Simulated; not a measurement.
# Charge state +1 of Li_i (6-fold void) in LiLaO2 (P2_1/c)

One charge state (+1) of a self-interstitial in LiLaO2 (P2_1/c), run in a cell of 64 host atoms with 1 Li put in.

Main program and level: unnamed code; plane-wave PAW DFT, PBEsol; relaxation and single points of a defect supercell at fixed charge in a uniform background.

**1. Starting point**

The cell holds 65 atoms: 17 Li, 16 La and 32 O. Cell: a = 10.981 Å, b = 9.563 Å, c = 10.981 Å, α = 111.2°, β = 111.8°, γ = 111.1°. It derives from LiLaO2 (space group P2_1/c). Nearest the centre at fractional (0.441, 0.634, 0.553): Li65 at 0.00 Å, La17 at 2.03 Å, O61 at 2.05 Å, La30 at 2.05 Å, O52 at 2.07 Å, Li12 at 2.08 Å, O46 at 2.11 Å, Li1 at 2.44 Å. The cell carries charge +1.

The host's dielectric constants go in as inputs: (4.50, 4.58, 4.51) for the electrons alone, principal values (19.87, 20.07, 24.42) with the ions, from a response run on this crystal (DFPT, PBEsol) at that run's own cell.

The cell's shortest repeat is 9.6 Å.

**2. Relaxing the atoms, PBEsol**

Each atom starts 0.05 Å or so off its site in a random direction. Forces are taken at one point at (¼, ¼, ¼). The cell holds 1 electron fewer than the neutral one, with a uniform background that keeps it neutral on the whole.

The input, qp1.relax/input.yaml:

```yaml
crystal:
  lattice:
    - [-7.10172383, 6.15869257, 5.67639954]
    - [4.55785073, -6.15869257, 5.72242795]
    - [7.10172383, 6.15869257, -5.67639954]
  atoms:
    - { symbol: Li, position: [0.33570452, 0.3238903, 0.34722589] }
    - { symbol: Li, position: [0.33570452, 0.8238903, 0.84722589] }
    - { symbol: Li, position: [0.83570452, 0.3238903, 0.84722589] }
    - { symbol: Li, position: [0.83570452, 0.8238903, 0.34722589] }
    - { symbol: Li, position: [0.02333559, 0.4261097, 0.26181421] }
    - { symbol: Li, position: [0.02333559, 0.9261097, 0.76181421] }
    - { symbol: Li, position: [0.52333559, 0.4261097, 0.76181421] }
    - { symbol: Li, position: [0.52333559, 0.9261097, 0.26181421] }
    - { symbol: Li, position: [0.16429548, 0.1761097, 0.65277411] }
    - { symbol: Li, position: [0.16429548, 0.6761097, 0.15277411] }
    - { symbol: Li, position: [0.66429548, 0.1761097, 0.15277411] }
    - { symbol: Li, position: [0.66429548, 0.6761097, 0.65277411] }
    - { symbol: Li, position: [0.47666441, 0.0738903, 0.73818579] }
    - { symbol: Li, position: [0.47666441, 0.5738903, 0.23818579] }
    - { symbol: Li, position: [0.97666441, 0.0738903, 0.23818579] }
    - { symbol: Li, position: [0.97666441, 0.5738903, 0.73818579] }
    - { symbol: La, position: [0.31346854, 0.49787746, 0.61403179] }
    - { symbol: La, position: [0.31346854, 0.99787746, 0.11403179] }
    - { symbol: La, position: [0.81346854, 0.49787746, 0.11403179] }
    - { symbol: La, position: [0.81346854, 0.99787746, 0.61403179] }
    - { symbol: La, position: [0.11615433, 0.25212254, 0.06559107] }
    - { symbol: La, position: [0.11615433, 0.75212254, 0.56559107] }
    - { symbol: La, position: [0.61615433, 0.25212254, 0.56559107] }
    - { symbol: La, position: [0.61615433, 0.75212254, 0.06559107] }
    - { symbol: La, position: [0.18653146, 0.00212254, 0.38596821] }
    - { symbol: La, position: [0.18653146, 0.50212254, 0.88596821] }
    - { symbol: La, position: [0.68653146, 0.00212254, 0.88596821] }
    - { symbol: La, position: [0.68653146, 0.50212254, 0.38596821] }
    - { symbol: La, position: [0.38384567, 0.24787746, 0.93440893] }
    - { symbol: La, position: [0.38384567, 0.74787746, 0.43440893] }
    - { symbol: La, position: [0.88384567, 0.24787746, 0.43440893] }
    - { symbol: La, position: [0.88384567, 0.74787746, 0.93440893] }
    - { symbol: O, position: [0.12729314, 0.05250471, 0.16469353] }
    - { symbol: O, position: [0.12729314, 0.55250471, 0.66469353] }
    - { symbol: O, position: [0.62729314, 0.05250471, 0.66469353] }
    - { symbol: O, position: [0.62729314, 0.55250471, 0.16469353] }
    - { symbol: O, position: [0.11218881, 0.19749529, 0.82478842] }
    - { symbol: O, position: [0.11218881, 0.69749529, 0.32478842] }
    - { symbol: O, position: [0.61218881, 0.19749529, 0.32478842] }
    - { symbol: O, position: [0.61218881, 0.69749529, 0.82478842] }
    - { symbol: O, position: [0.37270686, 0.44749529, 0.83530647] }
    - { symbol: O, position: [0.37270686, 0.94749529, 0.33530647] }
    - { symbol: O, position: [0.87270686, 0.44749529, 0.33530647] }
    - { symbol: O, position: [0.87270686, 0.94749529, 0.83530647] }
    - { symbol: O, position: [0.38781119, 0.30250471, 0.17521158] }
    - { symbol: O, position: [0.38781119, 0.80250471, 0.67521158] }
    - { symbol: O, position: [0.88781119, 0.30250471, 0.67521158] }
    - { symbol: O, position: [0.88781119, 0.80250471, 0.17521158] }
    - { symbol: O, position: [0.08328271, 0.18499896, 0.47130777] }
    - { symbol: O, position: [0.08328271, 0.68499896, 0.97130777] }
    - { symbol: O, position: [0.58328271, 0.18499896, 0.97130777] }
    - { symbol: O, position: [0.58328271, 0.68499896, 0.47130777] }
    - { symbol: O, position: [0.28630881, 0.06500104, 0.64828375] }
    - { symbol: O, position: [0.28630881, 0.56500104, 0.14828375] }
    - { symbol: O, position: [0.78630881, 0.06500104, 0.14828375] }
    - { symbol: O, position: [0.78630881, 0.56500104, 0.64828375] }
    - { symbol: O, position: [0.41671729, 0.31500104, 0.52869223] }
    - { symbol: O, position: [0.41671729, 0.81500104, 0.02869223] }
    - { symbol: O, position: [0.91671729, 0.31500104, 0.02869223] }
    - { symbol: O, position: [0.91671729, 0.81500104, 0.52869223] }
    - { symbol: O, position: [0.21369119, 0.43499896, 0.35171625] }
    - { symbol: O, position: [0.21369119, 0.93499896, 0.85171625] }
    - { symbol: O, position: [0.71369119, 0.43499896, 0.85171625] }
    - { symbol: O, position: [0.71369119, 0.93499896, 0.35171625] }
  supercell: [1, 1, 1]
  defects:
    - { interstitial: { symbol: Li, position: [0.441262, 0.633824, 0.55312] } }
total_charge: 1
basis:
  ecutwfc: 420
  xc_grid: 2
hamiltonian:
  xc: pbesol
kpoints:
  mp_grid: { grid: [1, 1, 1], shift: [0.25, 0.25, 0.25] }
scf:
  occupations: { method: fixed }
  max_iter: 100
output:
  forces: true
  charged_corrections:
    epsilon: [4.5, 4.58, 4.51]
    static_epsilon: [[20.94, 0.0, 1.74], [0.0, 19.87, 0.0], [1.74, 0.0, 23.55]]
relax:
  f_tol: 0.02
  max_steps: 80
  random_displacement: { amplitude: 0.05, seed: 1798 }
checkpoint:
  write: "../qp1.relax.run"
  compress: false
  write_wavefunctions: true
  write_every: 100000
```

On the command line:

```
$ dft run input.yaml --threads 4 --pin off --max-ram 7536MiB --backend cpu --events-out ev --progress --plain --runs-dir out
```

Numbers of over 12 decimals in the logs are rounded to 6 here.

What it wrote:

```text
[... repeated set-up lines and file paths are left out, and long positions are rounded to six places ...]
Engine: dft, aarch64-unknown-linux-gnu
Pseudopotentials: kind: paw
Pseudopotential: Li, paw, valence charge 3, recommended cutoff 420 eV (normal), Li.paw
Pseudopotential: La, paw, valence charge 11, recommended cutoff 420 eV (normal), La.paw
Pseudopotential: O, paw, valence charge 6, recommended cutoff 420 eV (normal), O.paw
Functional definition: PBEsol
  exchange = pbesol_x
  correlation = pbesol_c
Crystal: 65 atoms, lattice volume = 819.245 Å³
Basis set: ecut = 420 eV, 16015 PW (Γ), exchange–correlation on 150×128×150 points (8 copies of the dense FFT grid, shifted against one another)
Bands: 274, of which v1, the nominal top of the filled ones, is band 209 counted from 1 (208 counted from 0)
Symmetry: 1 space group operations
k-points: 1
Non-local potential: Li, projectors of the file, l = 0: 3, l = 1: 2, l = 2: 1
Non-local potential: La, projectors of the file, l = 0: 3, l = 1: 2, l = 2: 2, l = 3: 3
Non-local potential: O, projectors of the file, l = 0: 2, l = 1: 2, l = 2: 1
PAW form: soft (Blöchl's): semilocal exchange-correlation on the pseudo side does not see the compensation charge
PAW frozen core: La, regenerated for the run's functional, and the local potential with it (the file was generated under x = pbe(κ = 0.804, μ = 0.219515), c = pbe(β = 0.066725))
PAW frozen core: O, regenerated for the run's functional, and the local potential with it (the file was generated under x = pbe(κ = 0.804, μ = 0.219515), c = pbe(β = 0.066725))
PAW one-centre angular grid: Li, 110 points (default); XC on 64 Gauss nodes
PAW one-centre angular grid: La, 590 points (default); XC on 64 Gauss nodes
PAW one-centre angular grid: O, 110 points (default); XC on 64 Gauss nodes
Initial density: superposition of atomic densities (neutral atoms scaled as one to the charged cell's electrons: chi_scale 0, normalization atom), corrected by the library's trained network
Initial wavefunctions: pseudopotential atomic-orbital guess
Functional: x = pbesol(κ = 0.804, μ = 0.123457), c = pbesol(β = 0.046)
SCF iter   1: F=—  HF=-120087.084661 eV  |F-HF|=—  |Δ(HF+E_count)|=         —  Δρ=1.15e-2  dr2=1.04e0  ethr=1.77e-3  ⟨swp⟩=6.0  Hψ=842  notcnv=0  defer=60
preconditioner: auto → Resta (q_TF=auto, 2.439 Å⁻¹)  ε∞=5.0  [insulator: Δε(μ)=3.603 eV  Ē_g=12.147 eV  n_scr=202 (ndim 8)  ℏωp=24.3 eV  f_vac=0.000  ε∞_Penn≈5.0]
SCF iter   2: F=—  HF=-120086.879927 eV  |F-HF|=—  |Δ(HF+E_count)|=   2.05e-1  Δρ=4.21e-3  dr2=9.40e-2  ethr=2.49e-4  ⟨swp⟩=3.0  Hψ=463  notcnv=0  defer=63
SCF iter   3: F=—  HF=-120086.861499 eV  |F-HF|=—  |Δ(HF+E_count)|=   1.84e-2  Δρ=1.33e-3  dr2=1.30e-2  ethr=2.25e-5  ⟨swp⟩=3.0  Hψ=406  notcnv=0  defer=63
SCF iter   4: F=—  HF=-120086.860997 eV  |F-HF|=—  |Δ(HF+E_count)|=   5.03e-4  Δρ=3.32e-4  dr2=9.64e-4  ethr=3.12e-6  ⟨swp⟩=4.0  Hψ=415  notcnv=0  defer=63
SCF iter   5: F=—  HF=-120086.861063 eV  |F-HF|=—  |Δ(HF+E_count)|=   6.59e-5  Δρ=2.51e-4  dr2=4.50e-4  ethr=2.31e-7  ⟨swp⟩=2.0  Hψ=483  notcnv=0  defer=63
SCF iter   6: F=—  HF=-120086.860987 eV  |F-HF|=—  |Δ(HF+E_count)|=   7.62e-5  Δρ=3.78e-5  dr2=1.03e-5  ethr=1.08e-7  ⟨swp⟩=2.0  Hψ=394  notcnv=0  defer=63
SCF iter   7: F=-120086.860991 eV  HF=-120086.860991 eV  |F-HF|=3.44e-7  |Δ(HF+E_count)|=   4.31e-6  Δρ=1.43e-5  dr2=1.76e-6  ethr=2.39e-9  ⟨swp⟩=3.0  Hψ=696  notcnv=0
SCF 1 converged in 7 iterations: F = -120086.860991 eV  dr2 = 1.76e-6
  greatest PAW one-centre occupation: 1.000 electrons in one spin orbital (limit 2), on the Li atom at site 64 (counted from 0), in its partial waves of l = 0
relax step   1: F+E_penalty+E_count = -120086.86099051 eV  Δ(F+E_penalty+E_count) = +0.000e0 eV  max|allowed force component| = 4.906e0 eV/Å  Δτ_max = 0.0000 Å  (7 SCF iters, dr2 threshold 1.00e-5 eV, accepted)
[... the SCF cycles and remarks between the steps are left out from here to the last step ...]
relax step   2: F+E_penalty+E_count = -120088.73723533 eV  Δ(F+E_penalty+E_count) = -1.876e0 eV  max|allowed force component| = 8.723e-1 eV/Å  Δτ_max = 0.1985 Å  (6 SCF iters, dr2 threshold 1.00e-4 eV, accepted)
relax step   3: F+E_penalty+E_count = -120089.39085708 eV  Δ(F+E_penalty+E_count) = -6.536e-1 eV  max|allowed force component| = 4.455e-1 eV/Å  Δτ_max = 0.2000 Å  (6 SCF iters, dr2 threshold 4.76e-5 eV, accepted)
relax step   4: F+E_penalty+E_count = -120089.62637618 eV  Δ(F+E_penalty+E_count) = -2.355e-1 eV  max|allowed force component| = 4.208e-1 eV/Å  Δτ_max = 0.2000 Å  (6 SCF iters, dr2 threshold 1.24e-5 eV, accepted)
relax step   5: F+E_penalty+E_count = -120089.80841311 eV  Δ(F+E_penalty+E_count) = -1.820e-1 eV  max|allowed force component| = 4.146e-1 eV/Å  Δτ_max = 0.1952 Å  (6 SCF iters, dr2 threshold 4.62e-5 eV, accepted)
relax step   6: F+E_penalty+E_count = -120089.97003738 eV  Δ(F+E_penalty+E_count) = -1.616e-1 eV  max|allowed force component| = 4.281e-1 eV/Å  Δτ_max = 0.2000 Å  (5 SCF iters, dr2 threshold 1.00e-4 eV, accepted)
relax step   7: F+E_penalty+E_count = -120090.10670025 eV  Δ(F+E_penalty+E_count) = -1.367e-1 eV  max|allowed force component| = 2.533e-1 eV/Å  Δτ_max = 0.1950 Å  (6 SCF iters, dr2 threshold 1.00e-4 eV, accepted)
relax step   8: F+E_penalty+E_count = -120090.21579155 eV  Δ(F+E_penalty+E_count) = -1.091e-1 eV  max|allowed force component| = 2.679e-1 eV/Å  Δτ_max = 0.2000 Å  (6 SCF iters, dr2 threshold 2.25e-5 eV, accepted)
relax step   9: F+E_penalty+E_count = -120090.31751474 eV  Δ(F+E_penalty+E_count) = -1.017e-1 eV  max|allowed force component| = 3.647e-1 eV/Å  Δτ_max = 0.1950 Å  (6 SCF iters, dr2 threshold 2.51e-5 eV, accepted)
relax step  10: F+E_penalty+E_count = -120090.44206223 eV  Δ(F+E_penalty+E_count) = -1.245e-1 eV  max|allowed force component| = 4.208e-1 eV/Å  Δτ_max = 0.1953 Å  (5 SCF iters, dr2 threshold 1.00e-4 eV, accepted)
relax step  11: F+E_penalty+E_count = -120090.57808254 eV  Δ(F+E_penalty+E_count) = -1.360e-1 eV  max|allowed force component| = 3.383e-1 eV/Å  Δτ_max = 0.1953 Å  (5 SCF iters, dr2 threshold 1.00e-4 eV, accepted)
relax step  12: F+E_penalty+E_count = -120090.73160693 eV  Δ(F+E_penalty+E_count) = -1.535e-1 eV  max|allowed force component| = 3.012e-1 eV/Å  Δτ_max = 0.1951 Å  (6 SCF iters, dr2 threshold 7.39e-5 eV, accepted)
relax step  13: F+E_penalty+E_count = -120090.85651733 eV  Δ(F+E_penalty+E_count) = -1.249e-1 eV  max|allowed force component| = 2.265e-1 eV/Å  Δτ_max = 0.2000 Å  (5 SCF iters, dr2 threshold 5.86e-5 eV, accepted)
relax step  14: F+E_penalty+E_count = -120090.90843045 eV  Δ(F+E_penalty+E_count) = -5.191e-2 eV  max|allowed force component| = 4.896e-2 eV/Å  Δτ_max = 0.2000 Å  (7 SCF iters, dr2 threshold 2.90e-5 eV, accepted)
relax step  15: F+E_penalty+E_count = -120090.91850121 eV  Δ(F+E_penalty+E_count) = -1.007e-2 eV  max|allowed force component| = 2.690e-2 eV/Å  Δτ_max = 0.2000 Å  (8 SCF iters, accepted)
relax step  16: F+E_penalty+E_count = -120090.89235877 eV  Δ(F+E_penalty+E_count) = +2.614e-2 eV  max|allowed force component| = 1.768e-1 eV/Å  Δτ_max = 0.1951 Å  (9 SCF iters, rejected (line search))
relax step  17: F+E_penalty+E_count = -120090.92154984 eV  Δ(F+E_penalty+E_count) = -3.049e-3 eV  max|allowed force component| = 7.312e-3 eV/Å  Δτ_max = 0.0850 Å  (8 SCF iters, accepted)
relax step  18: F+E_penalty+E_count = -120090.92120548 eV  Δ(F+E_penalty+E_count) = +3.444e-4 eV  max|allowed force component| = 2.149e-2 eV/Å  Δτ_max = 0.0405 Å  (7 SCF iters, rejected (line search))
SCF iter   1: F=—  HF=-120090.921859 eV  |F-HF|=—  |Δ(HF+E_count)|=         —  Δρ=3.57e-4  dr2=1.12e-3  ethr=2.14e-6  ⟨swp⟩=5.0  Hψ=552  notcnv=0  defer=63
SCF iter   2: F=—  HF=-120090.921714 eV  |F-HF|=—  |Δ(HF+E_count)|=   1.45e-4  Δρ=1.90e-4  dr2=3.22e-4  ethr=2.67e-7  ⟨swp⟩=2.0  Hψ=342  notcnv=0  defer=63
SCF iter   3: F=—  HF=-120090.921669 eV  |F-HF|=—  |Δ(HF+E_count)|=   4.46e-5  Δρ=1.23e-4  dr2=1.29e-4  ethr=7.70e-8  ⟨swp⟩=2.0  Hψ=424  notcnv=0  defer=57
SCF iter   4: F=—  HF=-120090.921655 eV  |F-HF|=—  |Δ(HF+E_count)|=   1.35e-5  Δρ=2.24e-5  dr2=5.01e-6  ethr=3.08e-8  ⟨swp⟩=2.0  Hψ=424  notcnv=0  defer=57
SCF iter   5: F=—  HF=-120090.921713 eV  |F-HF|=—  |Δ(HF+E_count)|=   5.76e-5  Δρ=8.37e-6  dr2=5.04e-7  ethr=1.20e-9  ⟨swp⟩=2.0  Hψ=426  notcnv=0  defer=57
SCF iter   6: F=—  HF=-120090.921713 eV  |F-HF|=—  |Δ(HF+E_count)|=   6.71e-8  Δρ=5.69e-6  dr2=2.32e-7  ethr=2.39e-11  ⟨swp⟩=4.0  Hψ=905  notcnv=0
SCF iter   7: F=-120090.921713 eV  HF=-120090.921713 eV  |F-HF|=2.18e-10  |Δ(HF+E_count)|=   2.16e-8  Δρ=1.00e-6  dr2=7.94e-9  ethr=2.39e-11  ⟨swp⟩=2.0  Hψ=770  notcnv=0
SCF 19 converged in 7 iterations: F = -120090.921713 eV  dr2 = 7.94e-9
relax step  19: F+E_penalty+E_count = -120090.92171308 eV  Δ(F+E_penalty+E_count) = -1.632e-4 eV  max|allowed force component| = 1.061e-2 eV/Å  Δτ_max = 0.0195 Å  (7 SCF iters, accepted)
NSCF: frozen V_eff on 1 k-points
the band table was solved once a step of the walk had ended and its energy, with any forces and stress, was formed, with the checks that follow a solve (1382 applications of the Hamiltonian). They found nothing against the state; [...]
SCF converged after 7 iterations
Free energy (F): -120090.921713 eV
Harris-Foulkes:  -120090.921713 eV  (|F-HF|=2.18e-10)
Internal energy: -120090.921713 eV  (E = F + TS)
E sigma→0 (E₀):  -120090.921713 eV
Fermi energy:    8.610335 eV
--- Per-component energies (eV) ---
  E_band       = -1303.934891
  E_kinetic    = 9086.220692
  E_local      = -16070.575360  (includes V_loc(G=0)·N_el)
  E_nonlocal   = 2549.478395
  E_hartree    = 5577.024947
  E_xc         = -4764.642129
  E_vxc        = -5633.699298  (∫ρ·V_xc dr)
  E_paw        = -90473.925169  (= ΣΔE_a)
  E_vpaw       = -2389.488956  (= ΣTr[D̂ρ^β])
  E_aug_tail   = 0.077610  (compensation charges beyond the density's cutoff)
  E_ewald      = -25998.422064
  E_core_change = 3.841364  (= ΣΔE_core)
  E_smearing   = -0.000000  (= −TS)
  E_closure    = 0.000000  (closes the sum)
  E_deformation_potential = 20.822487  (in the stress; not in F)
  Σ components = -120090.921713   (vs F -120090.921713, Δ=0.00e0)
--- Forces (eV/Å), atoms counted from 1 ---
  atom   1  Li     0.00066845     0.00057865    -0.00131007
  atom   2  Li     0.00021409    -0.00117664     0.00046930
  [... 9 atoms left out ...]
  atom  12  Li     0.00375853     0.00251504    -0.00231482
  [... 4 atoms left out ...]
  atom  17  La    -0.00101655    -0.00044976     0.00141091
  [... 12 atoms left out ...]
  atom  30  La    -0.00004158     0.00496806    -0.00344233
  [... 9 atoms left out ...]
  atom  40  O     -0.00189930    -0.00156296    -0.00171114
  [... 5 atoms left out ...]
  atom  46  O     -0.00220865    -0.00440108     0.00464336
  [... 5 atoms left out ...]
  atom  52  O     -0.00090861    -0.00266002    -0.00409005
  [... 4 atoms left out ...]
  atom  57  O     -0.00235965     0.00079563     0.00056692
  [... 3 atoms left out ...]
  atom  61  O     -0.00117679    -0.00159383     0.00284207
  [... 3 atoms left out ...]
  atom  65  Li     0.00210421     0.00176442     0.00049779
  max |Σ_I F_I| component: 2.68e-5 eV/Å
--- Charged-cell corrections in eV (Makov–Payne, q = +1.000 e, ε = [[20.940, 0.000, 1.740], [0.000, 19.870, 0.000], [1.740, 0.000, 23.550]]) ---
  F (periodic)     = -120090.921713  (uncorrected; the corrections below are reported, never added to it)
  E_corr1          = +0.103348  (monopole, q²α_M/2ε̄L, of the cell on which ε is isotropic)
  F Makov-Payne    = -120090.818365  (F + E_corr1; no measured alignment; for a localised charge, not one spread in a band: unchecked)
  no potential alignment in this run, which stands beside a crystal: run the host's input off dft write-host-input, and read the two finished runs by dft place-levels (neither reads a slab, a wire or a sheet, whose cell leaves a vacuum)
--- Band table (eV) ---
  k-point 0: bands = ["-34.0430", "-34.0209", "-33.9094", "-33.8674", [... 266 left out ...] "14.1182", "14.1217", "14.1312", "14.1386"]
--- Relaxed structure (19 steps of the walk, 17 accepted, 0 SCFs on fresh bases) ---
  F+E_penalty+E_count = -120090.92171308 eV   max|allowed force component| = 1.061e-2 eV/Å
  atoms:
    - { symbol: Li, position: [0.313283, 0.303208, 0.339521] }
    - { symbol: Li, position: [0.378955, 0.889958, 0.871048] }
    [... 9 atoms left out ...]
    - { symbol: Li, position: [0.797401, 0.754542, 0.649477] }
    [... 4 atoms left out ...]
    - { symbol: La, position: [0.301406, 0.500460, 0.615900] }
    [... 12 atoms left out ...]
    - { symbol: La, position: [0.377840, 0.741066, 0.433200] }
    [... 9 atoms left out ...]
    - { symbol: O, position: [0.607876, 0.697322, 0.820932] }
    [... 5 atoms left out ...]
    - { symbol: O, position: [0.379846, 0.800939, 0.672954] }
    [... 5 atoms left out ...]
    - { symbol: O, position: [0.587604, 0.683900, 0.486402] }
    [... 4 atoms left out ...]
    - { symbol: O, position: [0.414185, 0.323328, 0.530904] }
    [... 3 atoms left out ...]
    - { symbol: O, position: [0.204205, 0.427878, 0.348849] }
    [... 3 atoms left out ...]
    - { symbol: Li, position: [0.580191, 0.567592, 0.613565] }
```

Wall time 2.8 min (4 threads of Arm Neoverse V2, shared host); peak memory 1.6 GiB.

Relaxation path:

```tsv
step	energy less that of the first step (eV)	largest force component (eV/Å)
1	0.0000	4.9060
2	-1.8762	0.8723
3	-2.5299	0.4455
4	-2.7654	0.4208
5	-2.9474	0.4146
6	-3.1090	0.4281
7	-3.2457	0.2533
8	-3.3548	0.2679
9	-3.4565	0.3647
10	-3.5811	0.4208
11	-3.7171	0.3382
12	-3.8706	0.3012
13	-3.9955	0.2265
14	-4.0474	0.0490
15	-4.0575	0.0269
16	-4.0314	0.1768
17	-4.0606	0.0073
18	-4.0602	0.0215
19	-4.0607	0.0106
```

Relaxation steps 16, 18 were tried and not accepted.

The atoms that moved most (Å, from the sites as typed, ahead of the random displacement, the mean shift of all atoms taken out):

```tsv
atom	dx	dy	dz	length
Li65	-0.863	1.639	0.061	1.853
Li12	-0.615	0.319	1.218	1.401
Li2	0.160	0.009	0.483	0.509
Li14	0.177	-0.022	0.438	0.473
Li3	0.166	-0.009	0.432	0.462
Li6	0.088	-0.021	0.328	0.340
O60	0.158	0.047	-0.206	0.264
La28	-0.118	-0.109	-0.176	0.238
```

The largest force component ends at 0.0106 eV/Å, within the tolerance of 0.02 eV/Å. The energy fell by 4.06 eV, counted from the randomly displaced start.

Neighbours of Li65 at the end:

```tsv
atom	distance (Å)
O57	1.942
O40	1.996
O56	2.003
O52	2.083
Li12	2.182
Li1	2.578
Li7	2.625
La17	2.905
```

[end of part 1 of 2]

[Logs are printed without paths, hosts, clocks, repeated set-up lines and the standing remarks that a program may print on its own settings, such as how far it seeks lower states.]

[Hosts, paths, dates, database ids (printed as entryN), source tags and the programs' standing remarks are cut or masked in the printed files.]

[A defect's name tells the site on which it was built; relaxed atoms can leave that site.]

[For some hosts the program warned that the k-mesh of the response run may be too coarse for force constants and the static dielectric constant; such warnings are not shown here.]
